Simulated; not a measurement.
# Lattice dynamics of H4C (I-43m), part 2 of 3

Aim: the vibrations of H4C (I-43m), their spectra, and whether the structure is stable.

DFT LDA, scalar-relativistic, plane waves, PAW.

So far. Step 3 (Bringing the structure to rest, k-mesh 8×8×8): Little changed from the start: no atom moved by 0.005 Å and no cell edge by 0.1 %. The relaxed cell has a = 4.261 Å (conventional setting).

## Step 4: Tight relaxation

Phonons need a cell at rest on their own settings, so the relaxation is repeated with tight tolerances on forces and stress on the k mesh and occupations of the first response run.

The input, input.yaml:

```yaml
crystal:
  lattice:
    - [-2.1304495697, 2.1304495697, 2.1304495697]
    - [2.1304495697, -2.1304495697, 2.1304495697]
    - [2.1304495697, 2.1304495697, -2.1304495697]
  atoms:
    - { symbol: H, position: [0.0, 0.0, 0.7018604818] }
    - { symbol: H, position: [0.7018604818, 0.0, 0.0] }
    - { symbol: H, position: [0.0, 0.7018604818, 0.0] }
    - { symbol: H, position: [0.2981395182, 0.2981395182, 0.2981395182] }
    - { symbol: C, position: [0.0, 0.0, 0.0] }
kpoints:
  mp_grid: { grid: [8, 8, 8] }
hamiltonian:
  xc: lda
scf:
  occupations: { method: fixed }
output:
  forces: true
  stress: true
  eigenvalues: true
relax:
  adjacent_minimum: "off"
  f_tol: 0.001
  max_steps: 60
  cell: { stress_tol: 0.01 }
```

Launch:

```bash
dft run input.yaml --threads 4 --pin off --max-ram 7168MiB --backend cpu --events-out ev --progress --plain --runs-dir out
```

Numbers of over 12 decimals in the logs are rounded to 6 here.

Log:

```text
[...]
Crystal: 5 atoms, lattice volume = 38.679 Å³
Basis set: ecut = 420 eV, 767 PW (Γ)
Bands: 9, of which v1, the nominal top of the filled ones, is band 4 counted from 1 (3 counted from 0)
Symmetry: 24 space group operations
[...]
k-points: 29 of 512 (time reversal used)
[...]
cell:  # Å, volume = 38.4359 Å³
    - [-2.125978, 2.125978, 2.125978]
    - [2.125978, -2.125978, 2.125978]
    - [2.125978, 2.125978, -2.125978]
  atoms:
    - { symbol: H, position: [0.0, 0.0, 0.701228] }
    - { symbol: H, position: [0.701228, 0.0, 0.0] }
    - { symbol: H, position: [0.0, 0.701228, 0.0] }
    - { symbol: H, position: [0.298772, 0.298772, 0.298772] }
    - { symbol: C, position: [0, 0, 0] }
[key lines of the parts left out:]
SCF converged after 4 iterations
Free energy (F): -306.396188 eV
Fermi energy:    -4.336833 eV
P = ⅓ Tr σ = -0.0038 GPa (-0.038 kbar)
```

Elapsed: 2 s, on 4 threads of Arm Neoverse V2, shared host; peak memory 0.29 GiB; 6.6 s of CPU time.

The steps of the relaxation:

```csv
step,energy less that of the first step (eV),largest force component (eV/Å),pressure (GPa),volume (Å³)
1,0.0000,0.0011,-0.04,38.68
2,-0.0003,0.0001,-0.02,38.56
3,-0.0005,0.0001,0.00,38.49
4*,0.0001,0.0001,-0.01,38.49
5,-0.0001,0.0000,0.00,38.44
6*,0.0000,0.0000,0.00,38.44
```

Relaxation steps marked * repeat the geometry before them on a plane-wave basis chosen anew for their cell, so energy and pressure can jump there.

The run keeps the 24 symmetry operations that it works with, so distortions that break them were not tested.

```
conventional cell, symmetrised  before  after  change
                         a (Å)   4.261  4.252  -0.2 %
                         b (Å)   4.261  4.252  -0.2 %
                         c (Å)   4.261  4.252  -0.2 %
              volume (Å³/atom)    7.74   7.69  -0.6 %
```

The relaxed structure:

```xyz
5
Lattice="-2.1260 2.1260 2.1260 2.1260 -2.1260 2.1260 2.1260 2.1260 -2.1260" Properties=species:S:1:pos:R:3 pbc="T T T"
H     1.4908    1.4908   -1.4908
H    -1.4908    1.4908    1.4908
H     1.4908   -1.4908    1.4908
H     0.6352    0.6352    0.6352
C     0.0000    0.0000    0.0000
```

Numbers from this step:

```yaml
pressure: -0.003773 GPa
gap_on_the_k_mesh: 7.585 eV
volume_per_atom: 7.687 Å³
direct_gap_on_mesh: 7.585 eV
```

The largest force component left is 0.034 meV/Å and the pressure is -0.004 GPa, within the tolerances set. The cell now holds 7.69 Å³/atom.

## Step 5: Modes at Γ

The zone centre comes first: it holds the modes that light can see, as far as symmetry allows. The response to a homogeneous field gives the Born charges and the dielectric tensor, and its change with displacement the Raman tensors.

The input, input.yaml:

```yaml
crystal:
  lattice:
    - [-2.1259784733, 2.1259784733, 2.1259784733]
    - [2.1259784733, -2.1259784733, 2.1259784733]
    - [2.1259784733, 2.1259784733, -2.1259784733]
  atoms:
    - { symbol: H, position: [0.0, 0.0, 0.7012275935] }
    - { symbol: H, position: [0.7012275935, 0.0, 0.0] }
    - { symbol: H, position: [0.0, 0.7012275935, 0.0] }
    - { symbol: H, position: [0.2987724065, 0.2987724065, 0.2987724065] }
    - { symbol: C, position: [0.0, 0.0, 0.0] }
kpoints:
  mp_grid: { grid: [8, 8, 8] }
hamiltonian:
  xc: lda
scf:
  occupations: { method: fixed }
output:
  eigenvalues: true
phonons:
  method: dfpt
  dielectric: true
  rigid_motions: translations
  raman: true
```

Log:

```text
[...]
Crystal: 5 atoms, lattice volume = 38.436 Å³
Basis set: ecut = 420 eV, 767 PW (Γ), exchange–correlation on 50×50×50 points (8 copies of the dense FFT grid, shifted against one another)
Bands: 9, of which v1, the nominal top of the filled ones, is band 4 counted from 1 (3 counted from 0)
Symmetry: 24 space group operations
k-points: 150 of 512 (irreducible under 2 space group operations, time reversal used)
[...]
SCF iter   1: F=—  HF=-306.403157 eV  |F-HF|=—  |Δ(HF+E_count)|=         —  Δρ=1.01e-2  dr2=1.91e-2  ethr=1.77e-3  ⟨swp⟩=3.7  Hψ=6955  notcnv=0  defer=342
[...]
SCF iter   8: F=-306.396188 eV  HF=-306.396188 eV  |F-HF|=3.35e-12  |Δ(HF+E_count)|=  6.54e-10  Δρ=2.06e-7  dr2=7.09e-12  ethr=1.25e-12  ⟨swp⟩=10.1  Hψ=8563  notcnv=0
SCF 1 converged in 8 iterations: F = -306.396188 eV  dr2 = 7.09e-12
[...]
DFPT response loops at Γ: preconditioner auto → none (the input reference at scf.mixing.eps_inf says where Resta's filter doesn't serve); β = 0.50; Broyden in place of MSR1
── the response to a field inside a basis, on 8×8×8 k-points: an SCF that follows is theirs, and a resumed run solves both again ──
Bands: 5, of which v1, the nominal top of the filled ones, is band 4 counted from 1 (3 counted from 0)
k-points: 26 of 512 (time reversal used)
[...]
Eigensolver: Dense (26 Hₖ)
SCF iter   1: F=—  HF=-306.399756 eV  |F-HF|=—  |Δ(HF+E_count)|=         —  Δρ=4.58e-4  dr2=1.46e-5  ethr=1.00e-1
[...]
SCF iter   5: F=-306.399762 eV  HF=-306.399762 eV  |F-HF|=5.12e-13  |Δ(HF+E_count)|=  4.81e-10  Δρ=1.07e-7  dr2=2.30e-12  ethr=5.00e-11
SCF 1 converged in 5 iterations: F = -306.399762 eV  dr2 = 2.30e-12
[...]
SCF converged after 8 iterations
Free energy (F): -306.396188 eV
[...]
Internal energy: -306.396188 eV  (E = F + TS)
E sigma→0 (E₀):  -306.396188 eV
Fermi energy:    -4.336834 eV
[...]
--- Band table (eV; the first three rows and the last of 150) ---
[...]
--- Phonons (Γ-DFPT): 2 representative perturbations + reference, on 150 of 512 k-points (Σ response iterations 7) ---
  k mesh reduced under 2 symmetry operations, with k and −k counted as one. Each operation leaves every solved perturbation unchanged. A smaller set is not considered because the run solves the response to a homogeneous field
  ASR residual: 1.372e-4 → 0.000e0 eV/Å²; symmetrization residual: 4.164e-7 eV/Å²
  ASR residual per site (eV/Å²): 8.89e-5 8.89e-5 8.89e-5 8.89e-5 1.37e-4
  Γ frequencies (cm⁻¹): 0.00 0.00 0.00 208.81 208.81 208.81 1236.42 1236.42 1236.42 1435.68 1435.68 2918.43 3058.99 3058.99 3058.99
  ε∞ (high-frequency dielectric tensor):
        2.203687    -0.000000     0.000000
        0.000000     2.203687     0.000000
       -0.000000     0.000000     2.203687
  ε⁰ (static dielectric tensor: ions relaxed, cell fixed):
        2.231811    -0.000000    -0.000000
       -0.000000     2.231811    -0.000000
       -0.000000    -0.000000     2.231811
  ε⁰ − ε∞ (ionic part):
        0.028123    -0.000000    -0.000000
       -0.000000     0.028123    -0.000000
       -0.000000    -0.000000     0.028123
  softest optical mode at Γ: 208.81 cm⁻¹; the repairs (sum rule, projections) moved no ω² at Γ by more than (5.34 cm⁻¹)²
  Born effective charges Z* (e; rows j = field, columns β = displacement):
    site 0:
         0.06619   -0.03630    0.03630
        -0.03630    0.06619    0.03630
         0.03630    0.03630    0.06619
    site 1:
         0.06619    0.03630    0.03630
         0.03630    0.06619   -0.03630
         0.03630   -0.03630    0.06619
    site 2:
         0.06619    0.03630   -0.03630
         0.03630    0.06619    0.03630
        -0.03630    0.03630    0.06619
    site 3:
         0.06619   -0.03630   -0.03630
        -0.03630    0.06619   -0.03630
        -0.03630   -0.03630    0.06619
    site 4:
        -0.26474   -0.00000    0.00000
        -0.00000   -0.26474   -0.00000
        -0.00000    0.00000   -0.26474
  Z* charge neutrality: 3.180e-5 e pre-enforcement
  k-mesh period / interband length: 29.5 Å / 1.05 Å = 28.18 at k = (0.0000, 0.0000, 0.0000), direct gap 7.585 eV — 14 or more, which is no proof of convergence
  Raman tensors (in the event stream and the table raman_tensors.tsv): an entry may err by 1.9e-3 Å², one of the second-order susceptibility by 1.2e-3 pm/V (basis, points and sum rule); their sum over the sites missed zero by 8.292e-5 Å² ahead of its enforcement
  optical modes at Γ without the LO–TO term, one row a degenerate level:
      ω (cm⁻¹)  modes    IR ((D/Å)²/amu)  static Raman (Å⁴/amu)  depolarisation
        208.81      3             0.0000                 0.0000               —
       1236.42      3             2.3230                 1.6943           0.750
       1435.68      2             0.0000                 8.9077           0.750
       2918.43      1             0.0000               872.5887           0.000
       3058.99      3             0.0079               629.9409           0.750
  optical modes at Γ + LO–TO along q̂ = [1.0000, 0.0000, 0.0000]:
      ω (cm⁻¹)  modes    IR ((D/Å)²/amu)  static Raman (Å⁴/amu)  depolarisation
        208.81      3             0.0000                 0.0000               —
       1236.42      2             1.5487                 1.1295           0.750
       1244.28      1             0.7743                 0.5096           0.750
       1435.68      2             0.0000                 8.9077           0.750
       2918.43      1             0.0000               872.5887           0.000
       3058.99      2             0.0053               419.9606           0.750
       3059.00      1             0.0027               209.9232           0.750
  optical modes at Γ + LO–TO along q̂ = [0.0000, 1.0000, 0.0000]:
      ω (cm⁻¹)  modes    IR ((D/Å)²/amu)  static Raman (Å⁴/amu)  depolarisation
        208.81      3             0.0000                 0.0000               —
       1236.42      2             1.5487                 1.1295           0.750
       1244.28      1             0.7743                 0.5096           0.750
       1435.68      2             0.0000                 8.9077           0.750
       2918.43      1             0.0000               872.5887           0.000
       3058.99      2             0.0053               419.9606           0.750
       3059.00      1             0.0027               209.9232           0.750
  optical modes at Γ + LO–TO along q̂ = [0.0000, 0.0000, 1.0000]:
      ω (cm⁻¹)  modes    IR ((D/Å)²/amu)  static Raman (Å⁴/amu)  depolarisation
        208.81      3             0.0000                 0.0000               —
       1236.42      2             1.5487                 1.1295           0.750
       1244.28      1             0.7743                 0.5096           0.750
       1435.68      2             0.0000                 8.9077           0.750
       2918.43      1             0.0000               872.5887           0.000
       3058.99      2             0.0053               419.9606           0.750
       3059.00      1             0.0027               209.9232           0.750
```

It took 15 s on 4 threads; peak memory 0.47 GiB.

The column dr2 measures how far the density is from self-consistency, as an energy; F and HF (Harris–Foulkes) agree once it is small.

This step gave:

- sum-rule residual before enforcement: 1.37e-4 eV/Å²
- miss of the charge sum rule: 3.18e-5 e
- point group: -43m
- highest optical mode at the zone centre (no LO-TO term): 3059 cm⁻¹
- lowest optical zone-centre mode: 208.8 cm⁻¹
- mean high-frequency dielectric constant: 2.204
- largest Born charge (third of the trace): -0.2647 e
- mean static dielectric constant: 2.232
- top of the zone-centre spectrum with the field: 3059 cm⁻¹

Without the LO-TO term. Patterns of degenerate modes are one choice out of their space. The modes at Γ (shares of kinetic energy by element, %):

```csv
mode,frequency (cm⁻¹),symmetry,H %,C %
1,0.0,acoustic,25,75
2,0.0,acoustic,25,75
3,0.0,acoustic,25,75
4,208.8,T1,100,0
5,208.8,T1,100,0
6,208.8,T1,100,0
7,1236.4,T2,84,16
8,1236.4,T2,84,16
9,1236.4,T2,84,16
10,1435.7,E,100,0
11,1435.7,E,100,0
12,2918.4,A1,100,0
13,3059.0,T2,91,9
14,3059.0,T2,91,9
15,3059.0,T2,91,9
```

Displacements in mode 6 (208.8 cm⁻¹), the largest set to 1:
```
H1  -0.58  0.18 -0.40
H2   0.82 -0.18  1.00
H3   0.58 -0.42 -1.00
H4  -0.82  0.42  0.40
C5   0.00  0.00  0.00
```

Displacements in mode 14 (3059.0 cm⁻¹), the largest set to 1:
```
H1   0.07  0.10 -0.04
H2   1.00 -0.97 -0.97
H3   0.04 -0.01  0.07
H4  -0.90 -0.86 -0.86
C5  -0.02  0.15  0.15
```

Optical modes at the zone centre, without and with the macroscopic field of the longitudinal modes; each column is sorted by frequency, so a row need not hold one and the same mode. Modes with and without the field, by row:

```
rank among optical modes  no field (cm⁻¹)  q along (1, 0, 0) (cm⁻¹)
                       1            208.8                     208.8
                       2            208.8                     208.8
                       3            208.8                     208.8
                       4             1236                      1236
                       5             1236                      1236
                       6             1236                      1244
                       7             1436                      1436
                       8             1436                      1436
                       9             2918                      2918
                      10             3059                      3059
                      11             3059                      3059
                      12             3059                      3059
```

Born charge (rows field, columns displacement) (e), principal values of the symmetric part by kind of site:

```csv
atom,atoms with these values,low,middle,high,mean
H1,4,-0.0064,0.1025,0.1025,0.0662
C5,1,-0.2647,-0.2647,-0.2647,-0.2647
```

In full for H1:

```
 0.0662 -0.0363  0.0363
-0.0363  0.0662  0.0363
 0.0363  0.0363  0.0662
```

High-frequency dielectric tensor:

```
2.20 0.00 0.00
0.00 2.20 0.00
0.00 0.00 2.20
```

Static dielectric tensor (ions relaxed, fixed cell):

```
2.23 0.00 0.00
0.00 2.23 0.00
0.00 0.00 2.23
```

Transverse modes. Lines of the infrared spectrum (strongest = 100):

| position (cm⁻¹) | label | relative intensity |
| --- | --- | --- |
| 209 | T1 | 0.0 |
| 1236 | T2 | 100 |
| 1436 | E | 0.0 |
| 2918 | A1 | 0.0 |
| 3059 | T2 | 0.3 |

Activity x (w_L - w)^4 (n + 1)/w, 532 nm, 300 K; modes without the macroscopic field alone. Raman lines, with heights relative to the strongest:

```
position (cm⁻¹)  label  relative intensity
            209     T1                 0.0
           1236     T2                 0.7
           1436      E                 3.0
           2918     A1                 100
           3059     T2                  66
```

Static second-order susceptibility (pm/V), twice the coefficient d of second-harmonic generation. Second order susceptibility, by row:

```csv
field along,xx,yy,zz,yz,xz,xy
x,0,0,0,0.32,0,0
y,0,0,0,0,0.32,0
z,0,0,0,0,0,0.32
```

Before it was imposed, the acoustic sum rule was missed by 1.4e-4 eV/Å² and the charge sum rule by 3.2e-5 e. Small misses are needed for a sound result but don't prove that mesh and cutoff are converged. The lowest optical mode is real, 209 cm⁻¹.

(Part 2 of 3 ends here.)

[Logs are printed without paths, hosts, clocks, repeated set-up lines and the standing remarks that a program may print on its own settings, such as how far it seeks lower states.]

[Hosts, paths, dates, database ids (printed as entryN), source tags and the programs' standing remarks are cut or masked in the printed files.]
